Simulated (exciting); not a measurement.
# K L₂,₃-edge absorption of KCaF3, all-electron BSE

Aim: the K L₂,₃ absorption edge of KCaF3 with the electron–hole interaction treated explicitly, and what each term of the kernel does.

Calculated with exciting sodium; X-ray absorption, core-level Bethe-Salpeter equation, exchange and statically screened direct term, Tamm-Dancoff, all-electron LAPW+lo LDA, spinor conduction states.

## Step 1: Starting point

The structure is cubic, space group Pm-3m (No. 221). The conventional cell has a = 4.482 Å, b = 4.482 Å, c = 4.482 Å, α = 90.00°, β = 90.00°, γ = 90.00°. Nearest to Ca lie 6 F at 2.24 Å. K has 12 F at 3.17 Å nearest. Nearest to F lie 2 Ca at 2.24 Å and 4 K at 3.17 Å. Farther neighbours and most contacts between anions are not listed.

Coordinates:

```cif
data_structure
_symmetry_space_group_name_H-M 'P 1'
_symmetry_Int_Tables_number 1
_cell_length_a 4.4817
_cell_length_b 4.4817
_cell_length_c 4.4817
_cell_angle_alpha 90.000
_cell_angle_beta 90.000
_cell_angle_gamma 90.000
_cell_volume 90.02
loop_
_atom_site_label
_atom_site_type_symbol
_atom_site_fract_x
_atom_site_fract_y
_atom_site_fract_z
_atom_site_occupancy
Ca1 Ca 0.00000 0.00000 0.00000 1
K2 K 0.50000 0.50000 0.50000 1
F3 F 0.50000 0.00000 0.00000 1
F4 F 0.00000 0.00000 0.50000 1
F5 F 0.00000 0.50000 0.00000 1
```

Differences between curves are given as r.m.s. difference over r.m.s. height.

## Step 2: Ground state

The species files are the program's own, with muffin-tin radii set in the input.

The input, input.xml:

```
<input>
  <title>KCaF3</title>
  <structure speciespath="." autormt="false" epslat="1.0e-5">
    <crystal>
      <basevect>8.4692347041 0.0000000000 0.0000000000</basevect>
      <basevect>0.0000000000 8.4692347041 0.0000000000</basevect>
      <basevect>0.0000000000 0.0000000000 8.4692347041</basevect>
    </crystal>
    <species speciesfile="Ca.xml" rmt="2.464">
      <atom coord="0.0000000000 0.0000000000 0.0000000000"/>
    </species>
    <species speciesfile="K.xml" rmt="2.464">
      <atom coord="0.5000000000 0.5000000000 0.5000000000"/>
    </species>
    <species speciesfile="F.xml" rmt="1.644">
      <atom coord="0.5000000000 0.0000000000 0.0000000000"/>
      <atom coord="0.0000000000 0.0000000000 0.5000000000"/>
      <atom coord="0.0000000000 0.5000000000 0.0000000000"/>
    </species>
  </structure>
  <groundstate do="fromscratch" xctype="LDA_PW" ngridk="2 2 2" rgkmax="7" gmaxvr="14" nempty="8" swidth="0.001" maxscl="100" epsengy="1e-5">
    <spin spinorb="true"/>
  </groundstate>
</input>
```

Started as:

```console
$ OMP_NUM_THREADS=1 mpirun -n 8 exciting
```

Numbers of over 12 decimals in the logs are rounded to 6 here.

The program printed:

```text
EXCITING SODIUM started
********************************************************************************
* Ground-state run starting from atomic densities                              *
********************************************************************************
+ Starting initialization                                                      +
[... lattice and species ...]
 Spin treatment                             :    spin-polarised
 Spin-orbit coupling is included
[...]
+ Self-consistent loop stopped                                                 +
 STATE.OUT is written
********************************************************************************
* Groundstate module stopped                                                   *
********************************************************************************
 Total time spent (seconds)                 :        77.91
- CAUTION! Warnings have been written in file WARNING.OUT !                    -
| EXCITING SODIUM stopped                                                      =
[key lines of the parts left out:]
Total energy                               :     -1577.83621518
Fermi energy                               :        -0.06073547
```

The job ended after 80 s (8 MPI ranks of Arm Neoverse V1, shared host).

The warnings file holds hints only, no warning.

The mesh shows a gap of 5.79 eV. Core levels (Dirac, from the valence top):

```csv
atom,level,energy (eV)
Ca,1s1/2,-3925.5
Ca,2s1/2,-401.0
Ca,2p1/2,-324.9
Ca,2p3/2,-321.2
K,1s1/2,-3502.2
K,2s1/2,-343.3
K,2p1/2,-273.0
K,2p3/2,-270.1
F,1s1/2,-646.4
```

## Step 3: A richer basis for the empty states

Each species file gets more local orbitals, built from u and its energy derivative at 0.15 Ha and u at 0.9 Ha.

input.xml is that of step 2.

The input, SPECIES.xml, added lines:

```
<lo l="L">  <!-- L = 0, 1, 2 -->
  <wf matchingOrder="0" trialEnergy="0.1500" searchE="false"/>
  <wf matchingOrder="1" trialEnergy="0.1500" searchE="false"/>
  <wf matchingOrder="0" trialEnergy="0.9000" searchE="false"/>
</lo>
```

Started as:

```console
$ OMP_NUM_THREADS=1 mpirun -n 8 exciting
```

The program printed:

```text
EXCITING SODIUM started
********************************************************************************
* Ground-state run starting from atomic densities                              *
********************************************************************************
+ Starting initialization                                                      +
[... lattice and species ...]
 Spin treatment                             :    spin-polarised
 Spin-orbit coupling is included
[...]
+ Self-consistent loop stopped                                                 +
 STATE.OUT is written
********************************************************************************
* Groundstate module stopped                                                   *
********************************************************************************
 Total time spent (seconds)                 :        87.29
- CAUTION! Warnings have been written in file WARNING.OUT !                    -
| EXCITING SODIUM stopped                                                      =
[key lines of the parts left out:]
Total energy                               :     -1577.83815455
Fermi energy                               :        -0.06040072
```

Wall time 88 s (8 MPI ranks).

Against the first ground state the total energy moves by -11 meV an atom and the gap by -0.01 eV.

## Step 4: Screening, kernels and BSE for K atom 2

The absorber has 12 F at 3.17 Å (cuboctahedral, site symmetry m-3m).

Edit input.xml of step 3 so:

```diff
@@ -20,5 +20,21 @@
   </structure>
-  <groundstate do="fromscratch" xctype="LDA_PW" ngridk="2 2 2" rgkmax="7" gmaxvr="14" nempty="8" swidth="0.001" maxscl="100" epsengy="1e-5">
+  <groundstate do="skip" xctype="LDA_PW" ngridk="2 2 2" rgkmax="7" gmaxvr="14" nempty="8" swidth="0.001" maxscl="100" epsengy="1e-5">
     <spin spinorb="true"/>
   </groundstate>
+  <xs xstype="BSE" ngridk="2 2 2" ngridq="2 2 2" vkloff="0.097 0.273 0.493" rgkmax="7" nempty="19" gqmax="4.5" lmaxapwwf="5" lmaxemat="3" broad="0.00919" tevout="true">
+    <energywindow intv="9.698 10.760" points="346"/>
+    <screening screentype="full" nempty="70"/>
+    <BSE xas="true" xasspecies="2" xasatom="1" xasedge="L23" bsetype="singlet" nstlxas="1 30"/>
+    <qpointset>
+      <qpoint>0 0 0</qpoint>
+    </qpointset>
+    <plan>
+      <doonly task="xsgeneigvec"/>
+      <doonly task="writepmatxs"/>
+      <doonly task="scrgeneigvec"/>
+      <doonly task="scrwritepmat"/>
+      <doonly task="screen"/>
+      <doonly task="scrcoulint"/>
+    </plan>
+  </xs>
 </input>
```

The input, input.xml for the exchange start (cutoff and plan only):

```
  gqmax="3.6"
  <plan>
    <doonly task="exccoulint"/>
  </plan>
```

The input, input.xml for the last start (plan only):

```
  <plan>
    <doonly task="bse"/>
  </plan>
```

Started as:

```console
$ OMP_NUM_THREADS=1 mpirun -n 8 exciting
$ OMP_NUM_THREADS=1 mpirun -n 8 exciting
$ OMP_NUM_THREADS=8 exciting
```

The program printed:

```text
| EXCITING SODIUM started for task xsgeneigvec ( 301)                          =
One-shot GS runs for BSE calculations
One-shot GS runs for k+qmt/2 grids
Info(xsgeneigvec): Generating eigenvectors for Q-point      1
Info(xsgeneigvec): Generation of eigenvectors finished
| EXCITING SODIUM started for task writepmatxs ( 320)                          =
Info(writepmatxs): Momentum matrix elements finished
| EXCITING SODIUM started for task scrgeneigvec ( 401)                         =
One-shot GS runs for BSE calculations
One-shot GS runs for k+qmt/2 grids
[...]
Info(setup_bse_block): Setting up RR part of hamiltonian
Info(setup_bse_block): Singlet spin state
Info(bse): Diagonalizing RR Hamiltonian (TDA)
Info(bse): Invoking Lapack routine ZHEEVR
      1440 eigen solutions found in the interval:
         i1=       1 i2=    1440
Info(bse): Writing excition energies and oscillator strengths to text file.
Info(makespectrum_dist): Making spectrum using formula for coupling with time reversed AR basis.
Info(makespectrum_dist): Using formalism for vanishing momentum transfer.
Info(writederived): Writing quantities derived from the macroscopic dielectric function.
Info(bselauncher): Spectrum finished for iqmt=  1
Info(bselauncher): All done for BSE type singlet
```

The job ended after 52 min (8 MPI ranks).

WARNINGS.OUT says: Warning(modbse): BSE calculation of spin-unpolarized systems is experimental.

Wall time by task: xsgeneigvec 7.8 s, writepmatxs 7.2 s, scrgeneigvec 7.6 s, scrwritepmat 3.7 s, screen 2.1 min, scrcoulint 39 s, exccoulint 49 min, bse 2 s.

The K L₂,₃ spectrum of K atom 2 (energy from the Kohn–Sham onset, core level to the lowest empty state found on the meshes used, 275.90 eV; the ground-state mesh sets it, and the shifted mesh has its lowest transition 0.97 eV above it; Im ε scaled to the maximum of the singlet run; cut below the end of the band set):

```csv
E (eV),Im ε
-4.75,0.01
-4.50,0.02
-4.25,0.02
-4.00,0.03
-3.75,0.03
-3.50,0.05
-3.25,0.08
-3.00,0.14
-2.75,0.28
-2.50,0.53
-2.25,0.98
-2.00,0.60
-1.75,0.24
-1.50,0.13
-1.25,0.08
-1.00,0.06
-0.75,0.06
-0.50,0.07
-0.25,0.09
0.00,0.16
0.25,0.33
0.50,0.57
0.75,0.40
1.00,0.17
1.25,0.09
1.50,0.06
1.75,0.06
2.00,0.07
2.25,0.07
2.50,0.07
2.75,0.05
3.00,0.04
3.25,0.04
3.50,0.03
3.75,0.03
4.00,0.02
4.25,0.03
4.50,0.03
4.75,0.04
5.00,0.04
5.25,0.04
5.50,0.04
5.75,0.03
6.00,0.03
6.25,0.02
6.50,0.02
6.75,0.02
7.00,0.02
7.25,0.02
7.50,0.02
7.75,0.02
8.00,0.02
8.25,0.01
```

Maxima (height): -2.2 eV (1.00) and 0.5 eV (0.59).

The Hamiltonian has 1440 rows. The lowest groups of eigenvalues and the brightest ones, on the scale above (the program counts from the shifted mesh's onset, 0.97 eV higher). Core spinors bring spin-forbidden partners, so dark means forbidden by spin or by symmetry, and the shifted mesh splits states that symmetry would keep together:

```csv
energy (eV),states within 10 meV,relative strength
-2.831,1,dark
-2.809,1,0.0077
-2.795,1,0.012
-2.761,1,0.020
-2.726,2,dark
-2.715,3,0.0052
-2.356,3,0.10
-2.229,1,0.49
-2.195,2,1.00
0.265,2,0.077
0.544,1,0.29
0.586,5,0.50
0.608,5,0.071
```

## Step 5: Independent particles

Edit input.xml of step 4 so:

```diff
@@ -26,3 +26,3 @@
     <screening screentype="full" nempty="70"/>
-    <BSE xas="true" xasspecies="2" xasatom="1" xasedge="L23" bsetype="singlet" nstlxas="1 30"/>
+    <BSE xas="true" xasspecies="2" xasatom="1" xasedge="L23" bsetype="IP" nstlxas="1 30"/>
     <qpointset>
@@ -31,8 +31,3 @@
     <plan>
-      <doonly task="xsgeneigvec"/>
-      <doonly task="writepmatxs"/>
-      <doonly task="scrgeneigvec"/>
-      <doonly task="scrwritepmat"/>
-      <doonly task="screen"/>
-      <doonly task="scrcoulint"/>
+      <doonly task="bse"/>
     </plan>
```

Started as:

```console
$ OMP_NUM_THREADS=8 exciting
```

The program printed:

```text
| EXCITING SODIUM started for task bse ( 445)                                  =
Info(bselauncher): Init time:    0.672808
Info(bselauncher): Setting up and diagonalizing BSE Hamiltonian.
Info(bselauncher): Using momentum transfer vectors from list :   1 to  1
Info(bselauncher): Distributing qmt-points over   1 processes.
Info(bselauncher): BSE type: IP
Info(bselauncher): Momentum transfer list index: iqmt=  1
Info(bselauncher): Momentum transfer: vqmtl=   0.000   0.000   0.000
Info(bse): Inspecting occupations...
Info(setranges_modxs): Number of non-reduced k-points:        8
[...]
highest unoccupied state:  70
  Opening gap with a scissor of:      0.000/H      0.000/eV
Info(select_transitions): Number of participating transitions:    1440
Info(bse): Selecting transitions...
Info(bse):bsegap (eV):   276.870888
Info(bse): IP requested, nothing much to do
Info(bse): Writing excition energies and oscillator strengths to text file.
Info(makespectrum_dist): Making spectrum using formula for coupling with time reversed AR basis.
Info(makespectrum_dist): Using formalism for vanishing momentum transfer.
Info(writederived): Writing quantities derived from the macroscopic dielectric function.
Info(bselauncher): Spectrum finished for iqmt=  1
Info(bselauncher): All done for BSE type IP
```

Run time: 1.5 s. Hardware: 8 threads.

Maxima (height): 3.5 eV (0.15) and 6.0 eV (0.42). Against the singlet run the r.m.s. difference is 115 %. Moving the earlier curve by +8.0 eV leaves 59 %. The highest maximum lies at 6.0 eV (0.42), against -2.2 eV (1.00).

## Step 6: Exchange alone

Edit input.xml of step 5 so:

```diff
@@ -26,3 +26,3 @@
     <screening screentype="full" nempty="70"/>
-    <BSE xas="true" xasspecies="2" xasatom="1" xasedge="L23" bsetype="IP" nstlxas="1 30"/>
+    <BSE xas="true" xasspecies="2" xasatom="1" xasedge="L23" bsetype="RPA" nstlxas="1 30"/>
     <qpointset>
```

Started as:

```console
$ OMP_NUM_THREADS=8 exciting
```

The program printed:

```text
| EXCITING SODIUM started for task bse ( 445)                                  =
Info(bselauncher): Init time:    0.673032
Info(bselauncher): Setting up and diagonalizing BSE Hamiltonian.
Info(bselauncher): Using momentum transfer vectors from list :   1 to  1
Info(bselauncher): Distributing qmt-points over   1 processes.
Info(bselauncher): BSE type: RPA
Info(bselauncher): Momentum transfer list index: iqmt=  1
Info(bselauncher): Momentum transfer: vqmtl=   0.000   0.000   0.000
Info(bse): Inspecting occupations...
Info(setranges_modxs): Number of non-reduced k-points:        8
[...]
Info(setup_bse_block): Setting up RR part of hamiltonian
Info(setup_bse_block): Using RPA approximation
Info(bse): Diagonalizing RR Hamiltonian (TDA)
Info(bse): Invoking Lapack routine ZHEEVR
      1440 eigen solutions found in the interval:
         i1=       1 i2=    1440
Info(bse): Writing excition energies and oscillator strengths to text file.
Info(makespectrum_dist): Making spectrum using formula for coupling with time reversed AR basis.
Info(makespectrum_dist): Using formalism for vanishing momentum transfer.
Info(writederived): Writing quantities derived from the macroscopic dielectric function.
Info(bselauncher): Spectrum finished for iqmt=  1
Info(bselauncher): All done for BSE type RPA
```

Run time: 3 s. Hardware: 8 threads.

Maxima (height): 3.6 eV (0.10) and 6.2 eV (0.35). The spectrum differs from the independent-particle run by 29 % r.m.s. The highest maximum lies at 6.2 eV (0.35), against 6.0 eV (0.42).

## Step 7: Direct term alone

Edit input.xml of step 6 so:

```diff
@@ -26,3 +26,3 @@
     <screening screentype="full" nempty="70"/>
-    <BSE xas="true" xasspecies="2" xasatom="1" xasedge="L23" bsetype="RPA" nstlxas="1 30"/>
+    <BSE xas="true" xasspecies="2" xasatom="1" xasedge="L23" bsetype="triplet" nstlxas="1 30"/>
     <qpointset>
```

Started as:

```console
$ OMP_NUM_THREADS=8 exciting
```

The program printed:

```text
| EXCITING SODIUM started for task bse ( 445)                                  =
Info(bselauncher): Init time:    0.671780
Info(bselauncher): Setting up and diagonalizing BSE Hamiltonian.
Info(bselauncher): Using momentum transfer vectors from list :   1 to  1
Info(bselauncher): Distributing qmt-points over   1 processes.
Info(bselauncher): BSE type: triplet
Info(bselauncher): Momentum transfer list index: iqmt=  1
Info(bselauncher): Momentum transfer: vqmtl=   0.000   0.000   0.000
Info(bse): Inspecting occupations...
[...]
Info(setup_bse_block): Setting up RR part of hamiltonian
Info(setup_bse_block): Triplet spin state
Info(bse): Diagonalizing RR Hamiltonian (TDA)
Info(bse): Invoking Lapack routine ZHEEVR
      1440 eigen solutions found in the interval:
         i1=       1 i2=    1440
Info(bse): Writing excition energies and oscillator strengths to text file.
Info(makespectrum_dist): Making spectrum using formula for coupling with time reversed AR basis.
Info(makespectrum_dist): Using formalism for vanishing momentum transfer.
Info(writederived): Writing quantities derived from the macroscopic dielectric function.
Info(bselauncher): Spectrum finished for iqmt=  1
Info(bselauncher): All done for BSE type triplet
```

Run time: 3 s. Hardware: 8 threads.

Maxima (height): -2.7 eV (1.04) and 0.4 eV (0.45). Against the singlet run the r.m.s. difference is 76 %. Moving the earlier curve by -0.4 eV leaves 27 %. The highest maximum lies at -2.7 eV (1.04), against -2.2 eV (1.00).

(Part 1 of 2 ends here.)

[Banner, clock and machine lines of the logs are left out without a mark of their own.]

[Logs are printed without paths, hosts, clocks, repeated set-up lines and the standing remarks that a program may print on its own settings, such as how far it seeks lower states.]

[Hosts, paths, dates, database ids (printed as entryN), source tags and the programs' standing remarks are cut or masked in the printed files.]
